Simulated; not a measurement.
# TiAl2: spectral function in the small cell's zone, part 2 of 2

How much of the parent's band structure survives the superstructure in TiAl2?

DFT, r2SCAN, plane-wave PAW, default files, scalar-relativistic.

So far: Starting point; Effective bands.

### Step 2. Effective bands (continued)

ELF in the ac plane of the conventional cell at fractional y = 0.000, with atoms of Ti and Al within 0.2 Å of it. It is the smooth field of the valence electrons, not physical close to the nuclei.

Ten even steps from '_' (0.12) to '@' (0.67), each cell a mean:
```
..::==####==::::::++##**==::
--****..__==**##++::__--##++
--==--..::----------..::====
====::..::++==--++==....--==
##**--..::**++--++++..::==##
....==%%##++--::--**%%##::..
::--++**++--::..::==****==::
##**--__--**++--**++....==##
++++==::::--==--==--..--==++
____==@@@@##++++**%%@@##::__
..::**@@@@@@%%##%%@@@@%%==..
::--==**++::..__..--**++==::
::--++##**==--::--++##**==--
__..==%%@@@@%%%%%%@@@@##--__
__::++%%@@##**++**%%@@##--..
++**%%@@**::______==%%%%##**
%%@@@@@@%%==....::**@@@@@@%%
....==**++==::::--==**++::..
::--++##**==--::--++##**==::
##%%@@@@##--____..++@@@@%%##
--++##@@##--..__..++%%%%**==
--++==....==++++++--..::====
--++==..::++%%%%##==..::++==
::--++##**::......==##**==::
```
Columns run along a (3.9 Å), rows up along c (24.2 Å), edges of the conventional cell, whose origin can differ from the input's. Atoms in or near the plane, at fractional coordinates: Ti at (0.00, 0.08), Ti at (0.50, 0.83), Ti at (0.00, 0.92), Ti at (0.50, 0.67), Al at (0.00, 0.59), Al at (0.50, 0.00), Al at (0.50, 0.50), Al at (0.50, 0.16), Al at (0.50, 0.34), Al at (0.00, 0.75), Al at (0.00, 0.25), Al at (0.00, 0.41).

Valence density in the ac plane of the conventional cell at fractional y = 0.000, with atoms of Ti and Al within 0.2 Å of it. It is the smooth field of the valence electrons, not physical close to the nuclei.

Ten steps, logarithmic in the rise over the least value, from '0' (0.09 × 1e0 e/Å³) to '9' (7.13 × 1e0 e/Å³), each cell a mean:
```
22222111122222
99731111112589
87521111112367
11124789863111
11125799863211
00122211122210
11222222222211
11125899973211
11123678752111
00122111112210
01122111122210
00111100011110
01112111112111
00122111122210
01122211122210
11222100012211
12222110112221
00111100011110
11111110111111
11122100012211
11122100112211
98631111112478
98632111112479
11222100012211
```
Columns run along a (3.9 Å), rows up along c (24.2 Å), edges of the conventional cell, whose origin can differ from the input's. Atoms in or near the plane, at fractional coordinates: Ti at (0.00, 0.08), Ti at (0.50, 0.83), Ti at (0.00, 0.92), Ti at (0.50, 0.67), Al at (0.00, 0.59), Al at (0.50, 0.00), Al at (0.50, 0.50), Al at (0.50, 0.16), Al at (0.50, 0.34), Al at (0.00, 0.75), Al at (0.00, 0.25), Al at (0.00, 0.41).

Electrostatic potential energy in the ac plane of the conventional cell at fractional y = 0.000, with atoms of Ti and Al within 0.2 Å of it. With pseudopotentials it is smooth inside the atoms' cores, unlike the true potential.

Values in eV, 24 rows by 14 columns, each cell a mean:
```
  6   7   8   7   1  -2  -2  -1  -2  -2   4   8   8   7
-25 -23 -16  -2   7  11  12  12  11  10   5  -8 -20 -24
-13 -10  -4   5  10  11  11  11  11  11   8   2  -7 -12
 12  12  11   7  -2 -12 -18 -19 -16  -9   3   9  12  12
 10  10   9   6  -5 -15 -21 -22 -19 -12   0   8  10  10
  0  -3  -4   3   8  10  10  10  10  10   7  -1  -4  -1
 -1  -2  -2   4   8   8   7   6   7   8   7   1  -2  -2
 12  11  10   5  -8 -20 -24 -25 -23 -16  -2   7  10  12
  9   9   9   7   1  -7 -12 -14 -11  -4   5   9   9   9
  0  -3  -4   3   9  12  12  12  12  11   7  -1  -4  -1
 -1  -2   0   6  10  11  10  10  10  10   8   3  -1  -2
 11  11  10   7  -1  -4  -2   0  -3  -4   3   9  11  11
 10  10  10   8   2  -2  -1  -1  -2  -1   5   9  10  10
 -1  -3  -3   4   9  11  12  12  12  11   8   0  -3  -2
 -1  -2  -2   4   9  10   9   9   9   9   7   1  -3  -2
 11  11  10   7  -1  -4  -1   0  -3  -5   2   9  11  11
 10  10  10   8   3  -1  -2  -1  -2   0   6  10  11  10
  0  -3  -4   3   9  11  11  11  11  10   7  -1  -4  -1
 -1  -2  -1   5   9  10  10  10  10  10   8   2  -2  -2
 12  12  11   8   1  -3  -2  -1  -3  -3   4  10  11  12
 11  11  11   8   1  -3  -2  -1  -2  -2   4  10  11  11
-19 -16  -9   2   8  10  11  11  11  10   7  -3 -13 -18
-22 -19 -12   0   7  10  10  10  10   9   5  -5 -16 -21
 10  10   9   7  -1  -4  -1   0  -3  -4   3   8  10  10
```
Columns run along a (3.9 Å; values clipped at the 3rd and 97th percentile), rows up along c (24.2 Å), edges of the conventional cell, whose origin can differ from the input's. Atoms in or near the plane, at fractional coordinates: Ti at (0.00, 0.08), Ti at (0.50, 0.83), Ti at (0.00, 0.92), Ti at (0.50, 0.67), Al at (0.00, 0.59), Al at (0.50, 0.00), Al at (0.50, 0.50), Al at (0.50, 0.16), Al at (0.50, 0.34), Al at (0.00, 0.75), Al at (0.00, 0.25), Al at (0.00, 0.41).

Recipe: projected DOS times atomic cross section and asymmetry factor (linear light, 10° from the polarisation), occupied states only, Fermi edge at 300 K, a Lorentzian width of 0.2 eV growing by 0 eV per eV of binding energy, and a resolution of 0.6 eV. Curves are cut 10 eV under the photon energy, above any shell that the free atom's threshold puts out of reach, or at the lower edge of the window: 11.2 eV at 21.2 eV, 12.2 eV at 150 eV, 12.2 eV at 1486.7 eV and 12.2 eV at 5414.7 eV. A star in tables and legends marks shells that hold the states left over by the projection (1.2 % of the filled ones), a stand-in for orbitals that the files don't project on. Matrix elements of the solid and inelastic losses aren't modelled, nor non-dipole terms, which matter above 3 keV.

How the area divides among the shells (%):

```tsv
shell	21.2 eV	150 eV	1486.7 eV	5414.7 eV
Ti 4s	1.3	1.4	12.4	22.8
Ti 3d	88.9	75.2	16.7	2.1
Al 3s	7.3	9.4	58.7	71.7
Al 3p	2.3	13.9	11.4	3.0
```

States with weight above 0.08 nearest the zero at Γ of the zone, within the window kept, -8.9 to 2.7 eV (levels that the program groups as degenerate share a row):

```tsv
E (eV)	weight, total
-0.81	0.12
0.62	0.24
0.99	0.29
```

States with weight above 0.08 nearest the zero at X of the zone, within the window kept, -8.9 to 2.7 eV (levels that the program groups as degenerate share a row):

```tsv
E (eV)	weight, total
-2.36	0.58
-2.04	0.52
-0.94	0.11
-0.81	0.31
-0.77	0.22
-0.77	0.08
0.26	0.09
0.80	0.09
0.97	0.30
2.65	0.15
```

States with weight above 0.08 nearest the zero at U of the zone, within the window kept, -8.9 to 2.7 eV (levels that the program groups as degenerate share a row):

```tsv
E (eV)	weight, total
-2.00	0.24
-1.77	0.26
-1.53	0.10
-1.27	0.09
-1.21	0.09
-1.12	0.14
-0.36	0.33
0.39	0.10
0.74	0.15
1.00	0.08
```

States with weight above 0.08 nearest the zero at K of the zone, within the window kept, -8.9 to 2.7 eV (levels that the program groups as degenerate share a row):

```tsv
E (eV)	weight, total
-4.74	0.12
-2.70	0.13
-2.11	0.65
-1.68	0.54
-1.19	0.24
-0.02	0.27
0.39	0.26
2.36	0.21
```

At the Fermi level the DOS is 3.72 states/eV a cell, and on the broadened curves Ti 3d holds 71 % of the total there.

### Step 3. Outcome

```yaml
least_gap_of_the_main_run_on_its_meshes_and_path: under 0.05 eV or none
weight_of_the_stored_levels_near_the_edges_6_ev_each_way_at_most_held_by_levels_of_under_half_a_state: 86 %, in 19.2 levels a point
strongest_listed_peak_within_13_ev_of_the_zero_at_1486p7_ev: 5.8 eV binding, mostly Al 3s
strongest_listed_peak_within_13_ev_of_the_zero_at_21p2_ev: 1.1 eV binding, mostly Ti 3d
ti_3d_centre_of_the_filled_part: -2.00 eV (3.1 states an atom)
```

In TiAl2, 1 % of the unfolded weight of the stored levels near the edges (6 eV each way at most) lies in levels of weight 0.8 or more, which follow one band of the small cell, and 86 % in levels under 0.5; close or degenerate levels can share a band's weight without a visible splitting, and the cell has no clear gap on its mesh. At 21.2 eV the valence spectrum has its highest listed peak within 10.8 eV at 1.1 eV (Ti 3d). At 1486.7 eV the valence spectrum has its highest listed peaks within 11.8 eV at 1.3 eV (Ti 3d), 2.5 eV (mixed, Al 3s leading), 5.8 eV (Al 3s) and 8.4 eV (Al 3s). The shell named is the one with most of the intensity, cross sections included, not always the one with most states there. In the main run, from 1486.7 eV towards hard X-rays the Al 3s share grows by 13 points, as its cross section falls more slowly with photon energy than those of the shells it gains on. The structure comes from a computed Materials Project entry, not from a measurement. The small cell is a construct: the lattice that results if the sites told apart by the superstructure are taken as alike. No such crystal need exist. Point labels of the unfolded spectra are those of the small cell's ideal zone; band tables of other cells use their own zones, and a strained cell shifts the points a little. In an ordered cell, fractional weights come from the new period, which folds the small cell's bands onto each other and mixes them.

Run time: 7.4 min on 2 threads of Arm Neoverse V1, shared host (SCF, states at listed k-points, bands and DOS, r2SCAN, TiAl2, 12 atoms, k-mesh 12×12×12, cutoff 500 eV, dense mesh 18×18×18).

[Logs are printed without paths, hosts, clocks, repeated set-up lines and the standing remarks that a program may print on its own settings, such as how far it seeks lower states.]

[Hosts, paths, dates, database ids (printed as entryN), source tags and the programs' standing remarks are cut or masked in the printed files.]

[Maps of the electrostatic potential energy from the program leave out the sawtooth potential of an applied field or a dipole correction, so their vacuum need not be flat; work functions include it.]
